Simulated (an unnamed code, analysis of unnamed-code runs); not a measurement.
# Cu_i (tetrahedral) (+1) in a 64-atom cell of Si (Fd-3m), part 2 of 2

One charge state (+1) of a interstitial in Si (Fd-3m), run in a cell of 64 host atoms with 1 Cu put in.

unnamed code; plane-wave PAW DFT, r2SCAN; relaxation and single points of a defect supercell at fixed charge in a uniform background.

So far: Set-up; Relaxing the atoms, r2SCAN.

## (3) Single point

Level of this step: plane-wave PAW DFT, r2SCAN; single point of a charged defect supercell on the structure relaxed with r2SCAN (unnamed code).

Defect states can disperse in a cell of this size, so the energy is taken again at a 2×2×2 shifted mesh, on the relaxed structure. This run also reports how far each state near the gap is spread.

The sampling is now a 2×2×2 shifted mesh.

qp1.point/input.yaml reads:

```yaml
crystal:
  checkpoint: "../qp1.relax_smeared.run"
  host: checkpoint
total_charge: 1
basis:
  ecutwfc: 500
  xc_grid: 2
hamiltonian:
  xc: r2scan
kpoints:
  mp_grid: { grid: [2, 2, 2], shift: [0.5, 0.5, 0.5] }
scf:
  occupations: { method: fermi_dirac, width: 0.01 }
  max_iter: 80
output:
  forces: true
  eigenvalues: true
  charged_corrections:
    epsilon: 13.23
    static_epsilon: 13.23
    defect_position: [0.5, 0.5, 0.750332]
  eigenstates: { localisation: true }
  populations: true
  band_densities: [{ bands: [v1, v1] }, { bands: [c1, c1] }]
  write_density: true
  write_potential: true
  volumetric_format: npy
checkpoint:
  read: "../qp1.relax_smeared.run"
  write: "../qp1.point.run"
  compress: false
  write_wavefunctions: false
  write_every: 100000
```

Command:

```
dft run input.yaml --threads 4 --pin off --max-ram 8478MiB --backend cpu --events-out ev --progress --plain --runs-dir out
```

Numbers of over 12 decimals in the logs are rounded to 6 here.

Output:

```text
[...]
crystal.checkpoint: the structure is that of <dir>, a `relax` run, at its step 4: its result, under r2scan at a charge of 1 e; 65 atoms read, 0 with a starting moment; crystal.structure_sha256 for this input is
[...]
Crystal: 65 atoms, lattice volume = 1290.932 Å³
Basis set: ecut = 500 eV, 32795 PW (Γ), exchange–correlation on 160×160×160 points (8 copies of the dense FFT grid, shifted against one another)
Bands: 202, of which v1, the nominal top of the filled ones, is band 137 counted from 1 (136 counted from 0)
Symmetry: 1 space group operations
[...]
k-points: 4 of 8 (time reversal used)
[...]
Stability of the state it starts from, as read at its close in the unpolarized treatment: not read negative (Ritz values of 1 − χ₀K, real part plus size of imaginary part, from 0.97 to 1.0, by its mixing steps under no symmetry)
[...]
SCF iter   8: F=-47536.697859 eV  HF=-47536.697859 eV  |F-HF|=1.78e-9  |Δ(HF+E_count)|=   3.81e-7  Δρ=9.71e-7  dr2=8.70e-9  dr2_τ=1.23e-10  ethr=3.65e-11  ⟨swp⟩=20.2  Hψ=7483  notcnv=0
SCF 1 converged in 8 iterations: F = -47536.697859 eV  dr2 = 8.70e-9
[...]
SCF converged after 8 iterations
Free energy (F): -47536.697859 eV
[...]
Internal energy: -47536.697859 eV  (E = F + TS)
E sigma→0 (E₀):  -47536.697859 eV
Fermi energy:    6.524401 eV
[...]
--- Forces (eV/Å), atoms counted from 1 ---
  atom   1  Si    -0.00022034     0.00104786     0.01242389
  atom   2  Si    -0.00140963    -0.00773911    -0.00183797
  [... 13 atoms left out ...]
  atom  16  Si     0.00018591    -0.00534009    -0.00826237
  [... 10 atoms left out ...]
  atom  27  Si     0.03275988     0.00119629    -0.00025181
  [... 3 atoms left out ...]
  atom  31  Si    -0.00304200     0.00805536     0.00613763
  [... 14 atoms left out ...]
  atom  46  Si     0.00798324    -0.00016728    -0.00096874
  [... 2 atoms left out ...]
  atom  49  Si    -0.00149905     0.00411540    -0.03248646
  [... 7 atoms left out ...]
  atom  57  Si    -0.00486379    -0.00560473     0.02846078
  atom  58  Si    -0.00527795    -0.02927539     0.00607061
  atom  59  Si    -0.02575572    -0.00179104     0.00517716
  [... 1 atom left out ...]
  atom  61  Si     0.00182172    -0.00235332     0.00072101
  [... 3 atoms left out ...]
  atom  65  Cu    -0.00253342    -0.00285282     0.00075789
  max |Σ_I F_I| component: 8.66e-3 eV/Å
--- Charged-cell corrections in eV (Makov–Payne, q = +1.000 e, ε = 13.230) ---
[...]
E_corr1          = +0.141807  (monopole, q²α_M/2εL)
[...]
--- Band table (eV) ---
[...]
[... further k-points left out ...]
--- Löwdin populations: 65 sites ---
  site symbol       q [e]
     0     Si      3.9490
     1     Si      3.9490
  [... 13 atoms left out ...]
    15     Si      4.0416
  [... 10 atoms left out ...]
    26     Si      3.9782
  [... 3 atoms left out ...]
    30     Si      4.0416
  [... 14 atoms left out ...]
    45     Si      4.0410
  [... 2 atoms left out ...]
    48     Si      3.9790
  [... 7 atoms left out ...]
    56     Si      3.9799
    57     Si      3.9800
    58     Si      3.9809
  [... 1 atom left out ...]
    60     Si      4.0404
  [... 3 atoms left out ...]
    64     Cu     18.2262
  spilling = 0.009637 (of n_electrons = 274.000000)
--- Band densities, each state counted as filled ---
  window                                       electrons  max residual (eV)  cut levels
  bands: [v1, v1]                               2.000000            9.8e-10           2
  bands: [c1, c1]                               2.000000             6.4e-5           0
```

It took 2.4 min on 4 threads of Arm Neoverse V2, shared host; peak memory 6.3 GiB; 9.6 min of CPU time.

The column dr2 measures how far the density is from self-consistency, as an energy; F and HF (Harris–Foulkes) agree once it is small.

Under r2SCAN at a 2×2×2 shifted mesh the largest force component on this structure is 0.04 eV/Å.

From eigenstates.tsv, first k-point; energies on the run's zero. The participation number counts the atoms that a state is spread over, of 65; bands count from 0.

```csv
spin,band,energy (eV),occupation,participation,largest share on,share
both,131,5.171,2.00,60.4,Cu65,0.04
both,132,5.450,2.00,55.0,Si60,0.02
both,133,5.508,2.00,53.8,Cu65,0.05
both,134,5.509,2.00,53.8,Cu65,0.05
both,135,5.970,2.00,64.8,Si1,0.02
both,136,5.971,2.00,64.8,Si35,0.02
both,137,7.071,0.00,38.2,Cu65,0.10
both,138,7.377,0.00,64.3,Si31,0.02
both,139,7.378,0.00,64.4,Si61,0.02
both,140,7.680,0.00,59.9,Cu65,0.03
both,141,7.831,0.00,64.6,Si12,0.02
```

Under r2SCAN at the first k-point of a 2×2×2 shifted mesh, the highest filled state is spread over 65 of 65 atoms, and the lowest empty one, 1.10 eV above it, is spread over 38 of 65 atoms.

Valence electrons by atom (Löwdin), nearest atoms first, with the excess over far atoms of the same element, which can also hold differences between inequivalent host sites (the log counts sites from 0):

```
atom  distance from the centre (Å)  electrons  excess
Cu65                          0.02     18.226       -
Si31                          2.41      4.042   0.093
Si16                          2.42      4.042   0.093
Si46                          2.42      4.041   0.093
Si61                          2.43      4.040   0.092
Si58                          2.74      3.980   0.032
Si27                          2.74      3.978   0.030
Si49                          2.74      3.979   0.031
```

Smooth density of the highest filled band in the ac plane at fractional y = 0.500, through the centre, with atoms of Si and Cu within 0.45 Å of it.

Ten steps, logarithmic in the rise over the least value, from '_' (0.00 × 1e-2 Å⁻³) to '@' (4.72 × 1e-2 Å⁻³), each cell a mean:
```
----==--::__________..::--==--::--====::..__________..::--==--
--====--::..________..::----------==--::......______..::--==--
::--::::::::::::......::::::::::::::::::::::::::....::::------
......::--====----::::::..............::--====--::::::::......
______::--======------::....--++++::..::==++==------::::..____
______..--====::::----::..::##@@@@++..::--==--::::----::..____
______..::----::--====--..::**%%%%==..::------::--==--::..____
____....::--------==--::..__::::::....::----==--====--::....__
......::::::::::::--::::::::::::......::::----::::::::::::::::
--::::::::............::--====--::::::::::..........::--======
--------....________..::==++++--------::..__________::--==++==
::------::__________..::--==--::::----::..__________..--====--
--====--::__________..::------::--====::..__________..::--==--
--====--::....______..::----------==--::....________..::--==--
::--::::::::::::....::::::--::::::::::::::--::::....::::------
......::--======--::::::::............--======--::::::::::....
____..::--++++==------::..__________..--==++==--------::..____
______::--====::::------..__________..::====--::------::..____
______..--==------====--..__________..::--==------==--::..____
____..::----==----====--....________..::--====--====--::....__
......::::----::::--::::::::::::....::::------::----::::::::::
--::::::::............::--====--::::::::::..........::--======
------::....________..::--====--------::..__________..--==++==
::------::__________..::--==--::::----::..__________..--====--
```
Columns run along a (10.9 Å), rows up along c (10.9 Å). Atoms in or near the plane, at fractional coordinates: Si at (0.00, 0.00), Si at (0.25, 0.25), Si at (0.00, 0.50), Si at (0.25, 0.75), Si at (0.50, 0.00), Si at (0.75, 0.25), Si at (0.50, 0.50), Si at (0.75, 0.75), Cu at (0.50, 0.75).

Smooth density of the lowest empty band in the ac plane at fractional y = 0.500, through the centre, with atoms of Si and Cu within 0.45 Å of it.

Values in units of 1e-2 Å⁻³, 13 rows by 16 columns, each cell a mean:
```
0.0 0.1 0.0 0.0 0.1 0.2 0.3 0.2 0.1 0.3 0.2 0.1 0.1 0.0 0.1 0.1
0.2 0.2 0.1 0.1 0.3 0.2 0.3 0.8 0.9 0.4 0.1 0.3 0.2 0.1 0.2 0.2
0.4 0.5 0.3 0.1 0.3 0.2 1.3 2.0 1.9 1.8 0.3 0.3 0.2 0.2 0.5 0.4
0.4 0.5 0.4 0.1 0.2 0.2 1.5 1.9 2.0 2.0 0.4 0.2 0.1 0.3 0.5 0.4
0.2 0.3 0.2 0.1 0.3 0.1 0.5 1.4 1.5 0.7 0.1 0.3 0.2 0.1 0.3 0.3
0.0 0.1 0.0 0.0 0.1 0.2 0.2 0.2 0.1 0.2 0.2 0.2 0.1 0.0 0.1 0.1
0.0 0.1 0.1 0.0 0.0 0.1 0.3 0.2 0.1 0.3 0.1 0.1 0.0 0.0 0.1 0.1
0.1 0.1 0.1 0.0 0.0 0.0 0.1 0.2 0.3 0.1 0.1 0.0 0.0 0.1 0.1 0.1
0.2 0.2 0.1 0.1 0.1 0.1 0.3 0.5 0.5 0.4 0.1 0.1 0.1 0.1 0.2 0.2
0.3 0.2 0.1 0.0 0.0 0.1 0.2 0.4 0.4 0.3 0.1 0.0 0.0 0.1 0.2 0.3
0.3 0.2 0.1 0.1 0.1 0.1 0.3 0.5 0.5 0.4 0.1 0.1 0.1 0.1 0.2 0.3
0.1 0.1 0.1 0.1 0.1 0.1 0.2 0.3 0.4 0.2 0.1 0.0 0.1 0.1 0.1 0.1
0.1 0.1 0.1 0.0 0.0 0.1 0.2 0.1 0.1 0.2 0.1 0.0 0.0 0.0 0.1 0.1
```
Columns run along a (10.9 Å), rows up along c (10.9 Å). Atoms in or near the plane, at fractional coordinates: Si at (0.00, 0.00), Si at (0.25, 0.25), Si at (0.00, 0.50), Si at (0.25, 0.75), Si at (0.50, 0.00), Si at (0.75, 0.25), Si at (0.50, 0.50), Si at (0.75, 0.75), Cu at (0.50, 0.75).

Electrostatic potential energy in the ac plane at fractional y = 0.500, through the centre, with atoms of Si and Cu within 0.45 Å of it. With pseudopotentials it is smooth inside the atoms' cores, unlike the true potential.

Ten even steps from '_' (-52 eV) to '@' (10 eV), each cell a mean:
```
__::**@@@@@@@@@@@@@@@@@@@@##::__..==%%@@@@@@@@@@@@@@@@@@%%++..
++##%%@@@@@@@@@@@@@@@@@@@@%%##****%%@@@@@@@@@@@@@@@@@@@@@@%%**
@@@@@@@@@@@@@@@@@@@@@@@@@@@@@@@@@@@@@@@@@@@@@@@@@@@@@@@@@@@@@@
@@@@@@@@@@@@%%%%%%%%@@@@@@@@%%%%%%@@@@@@@@@@%%%%%%@@@@@@@@@@@@
@@@@@@@@@@%%++----**%%@@@@%%++----**%%@@@@##==--==##%%@@@@@@@@
@@@@@@@@@@##::____::##@@@@**..____--%%@@%%++______==%%@@@@@@@@
@@@@@@@@@@##--____--##@@@@##::__..==%%@@%%**..__..++%%@@@@@@@@
@@@@@@@@@@%%##****##%%@@@@%%##****%%@@@@@@%%**++**%%@@@@@@@@@@
@@@@@@@@@@@@@@@@@@@@@@@@@@@@@@@@@@@@@@@@@@@@@@@@@@@@@@@@@@@@@@
%%%%@@@@@@@@@@@@@@@@@@@@@@@@%%%%%%@@@@@@@@@@@@@@@@@@@@@@@@@@%%
--++##@@@@@@@@@@@@@@@@@@@@%%++----**%%@@@@@@@@@@@@@@@@@@%%**--
__..**%%@@@@@@@@@@@@@@@@@@**..____--%%@@@@@@@@@@@@@@@@@@%%==__
__::**@@@@@@@@@@@@@@@@@@@@##::____==%%@@@@@@@@@@@@@@@@@@%%++..
++##%%@@@@@@@@@@@@@@@@@@@@%%##++**##@@@@@@@@@@@@@@@@@@@@@@%%**
@@@@@@@@@@@@@@@@@@@@@@@@@@@@@@@@@@@@@@@@@@@@@@@@@@@@@@@@@@@@@@
@@@@@@@@@@@@%%%%%%%%@@@@@@@@@@@@@@@@@@@@@@@@%%%%%%@@@@@@@@@@@@
@@@@@@@@@@%%**----**%%@@@@@@@@@@@@@@@@@@@@##==--==##@@@@@@@@@@
@@@@@@@@@@##::____::##@@@@@@@@@@@@@@@@@@%%++______==%%@@@@@@@@
@@@@@@@@@@##--____--##@@@@@@@@@@@@@@@@@@%%**..__..++%%@@@@@@@@
@@@@@@@@@@%%##**++##%%@@@@@@@@@@@@@@@@@@@@%%**++**%%@@@@@@@@@@
@@@@@@@@@@@@@@@@@@@@@@@@@@@@@@@@@@@@@@@@@@@@@@@@@@@@@@@@@@@@@@
%%%%@@@@@@@@@@@@@@@@@@@@@@@@%%%%%%%%@@@@@@@@@@@@@@@@@@@@@@@@%%
--++##@@@@@@@@@@@@@@@@@@@@%%++::--**%%@@@@@@@@@@@@@@@@@@%%**==
__..**%%@@@@@@@@@@@@@@@@@@**..____--%%@@@@@@@@@@@@@@@@@@%%==__
```
Columns run along a (10.9 Å; values clipped at the 3rd and 97th percentile), rows up along c (10.9 Å). Atoms in or near the plane, at fractional coordinates: Si at (0.00, 0.00), Si at (0.25, 0.25), Si at (0.00, 0.50), Si at (0.25, 0.75), Si at (0.50, 0.00), Si at (0.75, 0.25), Si at (0.50, 0.50), Si at (0.75, 0.75), Cu at (0.50, 0.75).

From the caveats of place-levels on the r2SCAN run of this state at a 2×2×2 shifted mesh, each cut to its opening words:

- charge +1: it parts from the run at its places by a charge that spreads by about 3 Å along one vector (1.9 Å or more is wide), by its potential at epsilon 13.23, taken [...]

## (4) Summary of results

| Item | Value |
| --- | --- |
| charge | +1 |
| total moment | none, the run has no spin polarisation |
| energy gained in the first finished relaxation of this state as set up | 1.27 eV, from the start as set up |
| largest displacement from the places given at the start | 0.07 Å |
| neighbours of Cu65 | Si 2.42, Si 2.42, Si 2.42, Si 2.42, Si 2.73, Si 2.74, Si 2.74, Si 2.75, Si 2.75, Si 2.75 Å |
| highest filled state at the first k-point | spread over 65 of 65 atoms |
| lowest empty state at the first k-point | 1.10 eV above it, spread over 38 of 65 atoms |

In words: At charge +1 the cell relaxes by 1.27 eV from its start (a figure that depends in part on that start) in its first finished relaxation; after the last one (r2SCAN) atoms stand up to 0.07 Å from the places given at the start; at the first k-point the highest filled state is spread over 65 of 65 atoms and the lowest empty one lies 1.10 eV above it. place-levels (r2SCAN) holds charge +1 at 0 μB (lowest) and 2 μB (1.03 eV over the lowest), and puts (+1/0) at 0.65 eV above the valence top, with a gap of 0.77 eV. The energy fell by 1.269 eV from the randomly displaced start; against the sites as typed, Si61 ends farthest off, by 0.07 Å, once the mean shift is taken out. Against a neutral run at the same places, place-levels reads the difference in charge as wide (3.00 Å where it is widest against the cell, wide from 1.89 Å); the carrier so read can be that of either run. Keep in mind: r2SCAN makes the gap too small and tends to spread out bound carriers.

[Logs are printed without paths, hosts, clocks, repeated set-up lines and the standing remarks that a program may print on its own settings, such as how far it seeks lower states.]

[Hosts, paths, dates, database ids (printed as entryN), source tags and the programs' standing remarks are cut or masked in the printed files.]

[A defect's name tells the site on which it was built; relaxed atoms can leave that site.]

[For some hosts the program warned that the k-mesh of the response run may be too coarse for force constants and the static dielectric constant; such warnings are not shown here.]
